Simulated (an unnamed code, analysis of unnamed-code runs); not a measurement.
# A hop of Cs in CsBr (Pm-3m), charge −1

Wanted: path and barrier of a jump of Cs in CsBr (Pm-3m) at charge −1. The case: V_Cs hop (4.4 Å), in a cell of 32 host atoms with 1 Cs taken out.

Calculated with the unnamed code; plane-wave PAW DFT, PBE; nudged elastic band between two relaxed defect structures at fixed charge in a uniform background.

### Step 1. Starting point

The cell holds 31 atoms: 15 Cs and 16 Br. Cell: a = 12.407 Å, b = 12.407 Å, c = 12.407 Å, α = 60.0°, β = 60.0°, γ = 60.0°. It derives from CsBr (space group Pm-3m). Nearest the centre at fractional (0.625, 0.375, 0.375): Cs18 at 2.19 Å, Br4 at 3.10 Å, Br20 at 3.10 Å, Br23 at 3.10 Å, Br27 at 3.10 Å, Cs6 at 4.90 Å, Cs10 at 4.90 Å, Cs25 at 4.90 Å. The cell carries charge −1.

The cell's shortest repeat is 12.4 Å.

### Step 2. Relaxation of the start point, charge −1

A barrier is counted from a minimum, so both ends are relaxed first. Small random displacements break the symmetry of the ideal sites, so that the defect can distort if it gains by it. The charge of −1 is set by the electron count, and a uniform background keeps the cell neutral.

Contents of qm1.start/input.yaml:

```yaml
crystal:
  lattice:
    - [0.0, 8.77293624, 8.77293624]
    - [8.77293624, 0.0, 8.77293624]
    - [8.77293624, 8.77293624, 0.0]
  atoms:
    - { symbol: Cs, position: [0.0, 0.0, 0.0] }
    - { symbol: Cs, position: [0.25, 0.25, 0.25] }
    - { symbol: Br, position: [0.125, 0.125, 0.125] }
    - { symbol: Br, position: [0.375, 0.375, 0.375] }
    - { symbol: Cs, position: [0.0, 0.0, 0.5] }
    - { symbol: Cs, position: [0.25, 0.25, 0.75] }
    - { symbol: Br, position: [0.125, 0.125, 0.625] }
    - { symbol: Br, position: [0.375, 0.375, 0.875] }
    - { symbol: Cs, position: [0.0, 0.5, 0.0] }
    - { symbol: Cs, position: [0.25, 0.75, 0.25] }
    - { symbol: Br, position: [0.125, 0.625, 0.125] }
    - { symbol: Br, position: [0.375, 0.875, 0.375] }
    - { symbol: Cs, position: [0.0, 0.5, 0.5] }
    - { symbol: Cs, position: [0.25, 0.75, 0.75] }
    - { symbol: Br, position: [0.125, 0.625, 0.625] }
    - { symbol: Br, position: [0.375, 0.875, 0.875] }
    - { symbol: Cs, position: [0.5, 0.0, 0.0] }
    - { symbol: Cs, position: [0.75, 0.25, 0.25] }
    - { symbol: Br, position: [0.625, 0.125, 0.125] }
    - { symbol: Br, position: [0.875, 0.375, 0.375] }
    - { symbol: Cs, position: [0.5, 0.0, 0.5] }
    - { symbol: Cs, position: [0.75, 0.25, 0.75] }
    - { symbol: Br, position: [0.625, 0.125, 0.625] }
    - { symbol: Br, position: [0.875, 0.375, 0.875] }
    - { symbol: Cs, position: [0.5, 0.5, 0.0] }
    - { symbol: Cs, position: [0.75, 0.75, 0.25] }
    - { symbol: Br, position: [0.625, 0.625, 0.125] }
    - { symbol: Br, position: [0.875, 0.875, 0.375] }
    - { symbol: Cs, position: [0.75, 0.75, 0.75] }
    - { symbol: Br, position: [0.625, 0.625, 0.625] }
    - { symbol: Br, position: [0.875, 0.875, 0.875] }
total_charge: -1
basis:
  ecutwfc: 420
  xc_grid: 2
hamiltonian:
  xc: pbe
kpoints:
  mp_grid: { grid: [1, 1, 1], shift: [0.25, 0.25, 0.25] }
scf:
  occupations: { method: fixed }
  max_iter: 60
output:
  forces: true
relax:
  f_tol: 0.02
  max_steps: 70
  random_displacement: { amplitude: 0.03, seed: 1011 }
```

Started as:

```
dft run input.yaml --threads 4 --pin off --max-ram 7536MiB --backend cpu --events-out ev --progress --plain --runs-dir out
```

Numbers of over 12 decimals in the logs are rounded to 6 here.

Log:

```text
[... repeated set-up lines and file paths are left out, and long positions are rounded to six places ...]
The last accepted step is kept in <dir> (removed where the run ends without a failure and the disk answers)
Engine: dft, aarch64-unknown-linux-gnu
Pseudopotentials: kind: paw
Pseudopotential: Cs, paw, valence charge 9, recommended cutoff 420 eV (normal), Cs.paw
Pseudopotential: Br, paw, valence charge 7, recommended cutoff 420 eV (normal), Br.paw
Functional definition: PBE
  parameter kappa = 0.804
  parameter beta = 0.066725
  exchange = pbe_x(kappa = kappa, mu = beta*pi^2/3)
  correlation = pbe_c(beta = beta)
Crystal: 31 atoms, lattice volume = 1350.408 Å³
Basis set: ecut = 420 eV, 26469 PW (Γ), exchange–correlation on 180×180×180 points (8 copies of the dense FFT grid, shifted against one another)
Bands: 155, of which v1, the nominal top of the filled ones, is band 124 counted from 1 (123 counted from 0)
Symmetry: 1 space group operations
k-points: 1
Non-local potential: Cs, projectors of the file, l = 0: 3, l = 1: 2, l = 2: 2, l = 3: 2
Non-local potential: Br, projectors of the file, l = 0: 2, l = 1: 2, l = 2: 2
PAW form: soft (Blöchl's): semilocal exchange-correlation on the pseudo side does not see the compensation charge
PAW one-centre angular grid: Cs, 194 points (default); XC on 64 Gauss nodes
PAW one-centre angular grid: Br, 110 points (default); XC on 64 Gauss nodes
Initial density: superposition of atomic densities (neutral atoms scaled as one to the charged cell's electrons: chi_scale 0, normalization atom), corrected by the library's trained network
Initial wavefunctions: pseudopotential atomic-orbital guess
Functional: x = pbe(κ = 0.804, μ = 0.219515), c = pbe(β = 0.066725)
SCF iter   1: F=—  HF=-129642.249940 eV  |F-HF|=—  |Δ(HF+E_count)|=         —  Δρ=1.56e-3  dr2=8.39e-2  ethr=1.77e-3  ⟨swp⟩=8.0  Hψ=474  notcnv=0  defer=29
preconditioner: auto → Resta (q_TF=auto, 2.057 Å⁻¹)  ε∞=2.7  [insulator: Δε(μ)=4.433 eV  Ē_g=11.306 eV  n_scr=180 (ndim 8)  ℏωp=14.9 eV  f_vac=0.027  ε∞_Penn≈2.7]
SCF iter   2: F=—  HF=-129642.220592 eV  |F-HF|=—  |Δ(HF+E_count)|=   2.93e-2  Δρ=8.65e-4  dr2=2.40e-2  ethr=3.38e-5  ⟨swp⟩=4.0  Hψ=297  notcnv=0  defer=29
SCF iter   3: F=—  HF=-129642.217336 eV  |F-HF|=—  |Δ(HF+E_count)|=   3.26e-3  Δρ=2.83e-4  dr2=1.38e-3  ethr=9.67e-6  ⟨swp⟩=11.0  Hψ=309  notcnv=0  defer=29
SCF iter   4: F=—  HF=-129642.217864 eV  |F-HF|=—  |Δ(HF+E_count)|=   5.28e-4  Δρ=1.15e-4  dr2=2.05e-4  ethr=5.56e-7  ⟨swp⟩=3.0  Hψ=275  notcnv=0  defer=28
SCF iter   5: F=—  HF=-129642.218006 eV  |F-HF|=—  |Δ(HF+E_count)|=   1.42e-4  Δρ=2.93e-5  dr2=1.91e-5  ethr=8.26e-8  ⟨swp⟩=2.0  Hψ=253  notcnv=0  defer=29
SCF iter   6: F=-129642.218000 eV  HF=-129642.218001 eV  |F-HF|=5.91e-7  |Δ(HF+E_count)|=   5.21e-6  Δρ=4.82e-6  dr2=8.36e-7  ethr=4.03e-9  ⟨swp⟩=4.0  Hψ=516  notcnv=0
SCF 1 converged in 6 iterations: F = -129642.218000 eV  dr2 = 8.36e-7
  greatest PAW one-centre occupation: 0.925 electrons in one spin orbital (limit 2), on the Cs atom at site 1 (counted from 0), in its partial waves of l = 0
relax step   1: F+E_penalty+E_count = -129642.21799993 eV  Δ(F+E_penalty+E_count) = +0.000e0 eV  max|allowed force component| = 3.284e-1 eV/Å  Δτ_max = 0.0000 Å  (6 SCF iters, dr2 threshold 1.00e-5 eV, accepted)
[... the SCF cycles and remarks between the steps are left out from here to the last step ...]
relax step   2: F+E_penalty+E_count = -129642.49290957 eV  Δ(F+E_penalty+E_count) = -2.749e-1 eV  max|allowed force component| = 1.578e-1 eV/Å  Δτ_max = 0.1253 Å  (5 SCF iters, dr2 threshold 6.74e-6 eV, accepted)
relax step   3: F+E_penalty+E_count = -129642.56659743 eV  Δ(F+E_penalty+E_count) = -7.369e-2 eV  max|allowed force component| = 1.377e-2 eV/Å  Δτ_max = 0.1371 Å  (6 SCF iters, dr2 threshold 1.56e-6 eV, accepted)
iter 1 solved again at ethr=1.07e-10 eV; its pass at ethr=3.10e-3 eV (dr2=2.65e-7 eV) is discarded
SCF iter   1: F=—  HF=-129642.566641 eV  |F-HF|=—  |Δ(HF+E_count)|=         —  Δρ=2.72e-6  dr2=2.64e-7  ethr=1.07e-10  ⟨swp⟩=1.0  Hψ=356  notcnv=0  defer=28
SCF iter   2: F=-129642.566598 eV  HF=-129642.566598 eV  |F-HF|=9.07e-8  |Δ(HF+E_count)|=   4.32e-5  Δρ=1.41e-6  dr2=7.53e-8  ethr=4.03e-11  ⟨swp⟩=3.0  Hψ=502  notcnv=0
SCF 4 converged in 2 iterations: F = -129642.566598 eV  dr2 = 7.53e-8
relax step   4: F+E_penalty+E_count = -129642.56659750 eV  Δ(F+E_penalty+E_count) = -7.574e-8 eV  max|allowed force component| = 1.380e-2 eV/Å  Δτ_max = 0.0000 Å  (2 SCF iters, accepted)
SCF converged after 2 iterations
Free energy (F): -129642.566598 eV
Harris-Foulkes:  -129642.566598 eV  (|F-HF|=9.07e-8)
Internal energy: -129642.566598 eV  (E = F + TS)
E sigma→0 (E₀):  -129642.566598 eV
Fermi energy:    2.189092 eV
--- Per-component energies (eV) ---
  E_band       = -1092.067285
  E_kinetic    = 4285.625863
  E_local      = -7343.320634  (includes V_loc(G=0)·N_el)
  E_nonlocal   = 1575.060813
  E_hartree    = 2233.480274
  E_xc         = -6867.913807
  E_vxc        = -3580.733736  (∫ρ·V_xc dr)
  E_paw        = -111945.996910  (= ΣΔE_a)
  E_vpaw       = -495.658066  (= ΣTr[D̂ρ^β])
  E_aug_tail   = -0.000024  (compensation charges beyond the density's cutoff)
  E_ewald      = -11579.502173
  E_smearing   = -0.000000  (= −TS)
  E_closure    = -0.000000  (closes the sum)
  E_deformation_potential = -10.177579  (in the stress; not in F)
  Σ components = -129642.566598   (vs F -129642.566598, Δ=0.00e0)
--- Forces (eV/Å), atoms counted from 1 ---
  atom   1  Cs     0.00044727    -0.00083132    -0.00096285
  atom   2  Cs    -0.00026088    -0.00226516    -0.00188071
  atom   3  Br     0.00170907     0.00243532     0.00037204
  atom   4  Br     0.00149177     0.00163551     0.00384352
  atom   5  Cs     0.00085499    -0.00107796    -0.00024740
  atom   6  Cs     0.00111763    -0.00088477     0.01299756
  atom   7  Br    -0.00179394    -0.00151514     0.00285452
  atom   8  Br    -0.00430351    -0.00283191     0.00193846
  atom   9  Cs     0.00106434    -0.00120537    -0.00107199
  atom  10  Cs     0.00059151     0.01315096     0.00309292
  atom  11  Br    -0.00424474     0.00126891    -0.00226648
  atom  12  Br    -0.00266097     0.00263313    -0.00071160
  atom  13  Cs    -0.00193050     0.00008950    -0.00065991
  atom  14  Cs    -0.01118804    -0.00157430    -0.00254242
  atom  15  Br    -0.00334723     0.00405936     0.00258292
  atom  16  Br    -0.00217511     0.00424914     0.00429300
  atom  17  Cs     0.00117915    -0.00105427     0.00071003
  atom  18  Cs     0.01105376     0.00198044     0.00231756
  atom  19  Br     0.00036530    -0.00449523    -0.00221103
  atom  20  Br     0.00427863    -0.00169290    -0.00302493
  atom  21  Cs    -0.00035612     0.00148940     0.00112927
  atom  22  Cs     0.00129654    -0.01269256    -0.00259151
  atom  23  Br     0.00396227    -0.00368423     0.00267139
  atom  24  Br     0.00423505    -0.00010574     0.00219645
  atom  25  Cs    -0.00043650     0.00082233    -0.00155479
  atom  26  Cs     0.00102236    -0.00196732    -0.01380397
  atom  27  Br     0.00199268     0.00440887    -0.00223885
  atom  28  Br     0.00481782     0.00103506    -0.00222653
  atom  29  Cs     0.00054750     0.00147851     0.00120115
  atom  30  Br    -0.00456342    -0.00229557    -0.00188710
  atom  31  Br    -0.00478176    -0.00055214    -0.00230515
  max |Σ_I F_I| component: 1.51e-5 eV/Å
--- Relaxed structure (4 steps of the walk, 4 accepted, 0 SCFs on fresh bases) ---
  F+E_penalty+E_count = -129642.56659750 eV   max|allowed force component| = 1.380e-2 eV/Å
  atoms:
    - { symbol: Cs, position: [1.555392932688038e-5, 8.968070162318508e-5, 0.000297] }
    - { symbol: Cs, position: [0.250074, 0.249843, 0.250282] }
    - { symbol: Br, position: [0.124508, 0.124704, 0.124525] }
    - { symbol: Br, position: [0.370526, 0.370775, 0.371570] }
    - { symbol: Cs, position: [0.000147, -0.000124, 0.500192] }
    - { symbol: Cs, position: [0.263945, 0.263608, 0.736660] }
    - { symbol: Br, position: [0.124372, 0.124345, 0.626701] }
    - { symbol: Br, position: [0.371049, 0.370903, 0.887626] }
    - { symbol: Cs, position: [0.000131, 0.499924, 0.000253] }
    - { symbol: Cs, position: [0.263460, 0.735930, 0.264313] }
    - { symbol: Br, position: [0.124408, 0.626451, 0.124994] }
    - { symbol: Br, position: [0.370845, 0.886975, 0.371226] }
    - { symbol: Cs, position: [-0.000161, 0.500022, 0.500554] }
    - { symbol: Cs, position: [0.264077, 0.736106, 0.736362] }
    - { symbol: Br, position: [0.112542, 0.629155, 0.629657] }
    - { symbol: Br, position: [0.373166, 0.875564, 0.875831] }
    - { symbol: Cs, position: [0.500037, -0.000211, 0.000522] }
    - { symbol: Cs, position: [0.735611, 0.263968, 0.264374] }
    - { symbol: Br, position: [0.626394, 0.124476, 0.125365] }
    - { symbol: Br, position: [0.887301, 0.370851, 0.370976] }
    - { symbol: Cs, position: [0.499757, -6.508535180788089e-5, 0.500358] }
    - { symbol: Cs, position: [0.736434, 0.263843, 0.736189] }
    - { symbol: Br, position: [0.629197, 0.112528, 0.629429] }
    - { symbol: Br, position: [0.875440, 0.373520, 0.875526] }
    - { symbol: Cs, position: [0.499970, 0.500131, 0.000243] }
    - { symbol: Cs, position: [0.736518, 0.736056, 0.264068] }
    - { symbol: Br, position: [0.628903, 0.629168, 0.113015] }
    - { symbol: Br, position: [0.875833, 0.875191, 0.373793] }
    - { symbol: Cs, position: [0.749927, 0.750151, 0.750432] }
    - { symbol: Br, position: [0.629007, 0.629304, 0.629538] }
    - { symbol: Br, position: [0.875131, 0.875888, 0.876093] }
```

Run time: 22 s. Hardware: 4 threads of Arm Neoverse V2, shared host; peak memory 1.5 GiB; 84 s of CPU time.

Step by step:

```csv
step,energy less that of the first step (eV),largest force component (eV/Å)
1,0.0000,0.3284
2,-0.2749,0.1578
3,-0.3486,0.0138
4,-0.3486,0.0138
```

The atoms that moved most (Å, from the sites as typed, ahead of the random displacement, the mean shift of all atoms taken out):

```csv
atom,dx,dy,dz,length
Cs18,0.246,-0.003,-0.003,0.246
Cs14,-0.244,0.001,0.002,0.244
Cs22,-0.003,-0.243,0.003,0.243
Cs6,0.000,0.003,0.242,0.242
Cs10,-0.001,0.241,-0.005,0.241
Cs26,-0.002,0.002,-0.240,0.240
Br30,0.075,0.072,0.074,0.127
Br23,-0.073,0.073,-0.072,0.126
```

The relaxed structure:

```xyz
31
Lattice="0.0000 8.7729 8.7729 8.7729 0.0000 8.7729 8.7729 8.7729 0.0000" Properties=species:S:1:pos:R:3 pbc="T T T"
Cs    0.0034    0.0027    0.0009
Cs    4.3876    4.3896    4.3857
Br    2.1865    2.1848    2.1863
Br    6.5125    6.5104    6.5034
Cs    4.3871    4.3894    0.0002
Cs    8.7753    8.7782    4.6282
Br    6.5889    6.5891    2.1820
Br   11.0410   11.0423    6.5091
Cs    4.3880    0.0034    4.3869
Cs    8.7751    4.6301    8.7676
Br    6.5924    2.1880    6.5872
Br   11.0381    6.5101   11.0348
Cs    8.7780    4.3899    4.3853
Cs   12.9179    8.7768    8.7745
Br   11.0435    6.5113    6.5069
Br   15.3649   10.9574   10.9550
Cs    0.0027    4.3914    4.3849
Cs    4.6351    8.7728    8.7692
Br    2.1918    6.5951    6.5873
Br    6.5080   11.0388   11.0377
Cs    4.3890    8.7740    4.3838
Cs    8.7732   12.9192    8.7754
Br    6.5091   11.0418    6.5071
Br   10.9578   15.3611   10.9570
Cs    4.3897    4.3883    8.7738
Cs    8.7740    8.7781   12.9188
Br    6.5111    6.5088   11.0370
Br   10.9573   10.9629   15.3616
Cs   13.1645   13.1626   13.1601
Br   11.0437   11.0411   11.0391
Br   15.3700   15.3634   15.3616
```

Neighbours of Cs18 at the end:

```csv
atom,distance (Å)
Br4,3.712
Br23,3.712
Br27,3.713
Br20,3.713
Br19,3.934
Br28,3.944
Br24,3.945
Br3,3.945
```

Read from the output:

* free energy: -129642.5666 eV
* largest move from the ideal geometry of this structure, a common shift of the far atoms taken out: 0.2524 Å

The relaxation gained 0.349 eV and ended with a largest force component of 0.014 eV/Å.

### Step 3. Relaxation of the end point, charge −1

The end point is relaxed in the same cell and settings, so that the two energies compare.

Contents of qm1.end/input.yaml:

```yaml
crystal:
  lattice:
    - [0.0, 8.77293624, 8.77293624]
    - [8.77293624, 0.0, 8.77293624]
    - [8.77293624, 8.77293624, 0.0]
  atoms:
    - { symbol: Cs, position: [0.0, 0.0, 0.0] }
    - { symbol: Cs, position: [0.25, 0.25, 0.25] }
[... 1 atom line left out ...]
    - { symbol: Br, position: [0.375, 0.375, 0.375] }
    - { symbol: Cs, position: [0.0, 0.0, 0.5] }
    - { symbol: Cs, position: [0.25, 0.25, 0.75] }
[... 3 atom lines left out ...]
    - { symbol: Cs, position: [0.25, 0.75, 0.25] }
[... 7 atom lines left out ...]
    - { symbol: Cs, position: [0.5, 0.5, 0.5] }
[... 1 atom line left out ...]
    - { symbol: Br, position: [0.875, 0.375, 0.375] }
    - { symbol: Cs, position: [0.5, 0.0, 0.5] }
    - { symbol: Cs, position: [0.75, 0.25, 0.75] }
    - { symbol: Br, position: [0.625, 0.125, 0.625] }
[... 1 atom line left out ...]
    - { symbol: Cs, position: [0.5, 0.5, 0.0] }
    - { symbol: Cs, position: [0.75, 0.75, 0.25] }
    - { symbol: Br, position: [0.625, 0.625, 0.125] }
[... 3 atom lines left out ...]
    - { symbol: Br, position: [0.875, 0.875, 0.875] }
total_charge: -1
basis:
  ecutwfc: 420
  xc_grid: 2
hamiltonian:
  xc: pbe
kpoints:
  mp_grid: { grid: [1, 1, 1], shift: [0.25, 0.25, 0.25] }
scf:
  occupations: { method: fixed }
  max_iter: 60
output:
  forces: true
relax:
  f_tol: 0.02
  max_steps: 70
  random_displacement: { amplitude: 0.03, seed: 1011 }
```

Log:

```text
[...]
Crystal: 31 atoms, lattice volume = 1350.408 Å³
Basis set: ecut = 420 eV, 26469 PW (Γ), exchange–correlation on 180×180×180 points (8 copies of the dense FFT grid, shifted against one another)
Bands: 155, of which v1, the nominal top of the filled ones, is band 124 counted from 1 (123 counted from 0)
Symmetry: 1 space group operations
k-points: 1
[...]
SCF iter   1: F=—  HF=-129642.225389 eV  |F-HF|=—  |Δ(HF+E_count)|=         —  Δρ=1.56e-3  dr2=8.44e-2  ethr=1.77e-3  ⟨swp⟩=8.0  Hψ=474  notcnv=0  defer=30
[...]
SCF iter   6: F=-129642.193847 eV  HF=-129642.193848 eV  |F-HF|=6.44e-7  |Δ(HF+E_count)|=   5.07e-6  Δρ=4.98e-6  dr2=8.84e-7  ethr=4.03e-9  ⟨swp⟩=4.0  Hψ=516  notcnv=0
SCF 1 converged in 6 iterations: F = -129642.193847 eV  dr2 = 8.84e-7
[...]
- { symbol: Br, position: [0.125381, 0.123926, 0.625361] }
    - { symbol: Br, position: [0.374561, 0.376063, 0.874929] }
    - { symbol: Cs, position: [-0.014741, 0.484900, 0.015082] }
    - { symbol: Cs, position: [0.249767, 0.749834, 0.250372] }
    - { symbol: Br, position: [0.125318, 0.625155, 0.124462] }
    - { symbol: Br, position: [0.374551, 0.874353, 0.376455] }
    - { symbol: Cs, position: [-0.000136, 0.500038, 0.500511] }
    - { symbol: Cs, position: [0.250016, 0.749886, 0.750474] }
    - { symbol: Br, position: [0.125050, 0.625567, 0.625751] }
    - { symbol: Br, position: [0.374191, 0.874679, 0.875199] }
[...]
- { symbol: Cs, position: [0.750039, 0.250034, 0.750083] }
[...]
- { symbol: Cs, position: [0.515132, 0.485143, 0.015003] }
    - { symbol: Cs, position: [0.750206, 0.749784, 0.250362] }
    - { symbol: Br, position: [0.621099, 0.636281, 0.121456] }
    - { symbol: Br, position: [0.878775, 0.863587, 0.379177] }
    - { symbol: Cs, position: [0.749794, 0.750266, 0.750374] }
    - { symbol: Br, position: [0.623746, 0.625416, 0.626058] }
    - { symbol: Br, position: [0.875852, 0.874896, 0.875058] }
[key lines of the parts left out:]
SCF converged after 3 iterations
Free energy (F): -129642.567195 eV
Fermi energy:    2.189474 eV
```

Elapsed: 22 s, on 4 threads; peak memory 1.5 GiB.

Relaxation path:

```csv
step,energy less that of the first step (eV),largest force component (eV/Å)
1,0.0000,0.3285
2,-0.2893,0.1573
3,-0.3733,0.0068
4,-0.3733,0.0068
```

The atoms that moved most (Å, from the sites as typed, ahead of the random displacement, the mean shift of all atoms taken out):

```csv
atom,dx,dy,dz,length
Cs1,0.264,0.000,0.002,0.264
Cs18,-0.262,-0.003,-0.001,0.262
Cs25,-0.002,0.262,0.003,0.262
Cs9,-0.003,0.000,-0.261,0.261
Cs21,0.000,-0.001,0.260,0.260
Cs5,-0.002,-0.256,0.002,0.256
Br24,-0.068,-0.067,0.068,0.117
Br28,-0.066,0.067,-0.066,0.115
```

Neighbours of Cs18 at the end:

```csv
atom,distance (Å)
Br4,3.696
Br27,3.700
Br20,3.702
Br23,3.702
Br12,3.949
Br15,3.953
Br8,3.953
Br30,3.958
```

This step gave:

```
free energy                                                                                       : -129642.5672 eV
largest move from the ideal geometry of this structure, a common shift of the far atoms taken out : 0.2658 Å
```

The relaxation gained 0.373 eV and ended with a largest force component of 0.0068 eV/Å. The end lies within 1 meV of the start.

(Continued in part 2 of 3.)

[Logs are printed without paths, hosts, clocks, repeated set-up lines and the standing remarks that a program may print on its own settings, such as how far it seeks lower states.]

[Hosts, paths, dates, database ids (printed as entryN), source tags and the programs' standing remarks are cut or masked in the printed files.]
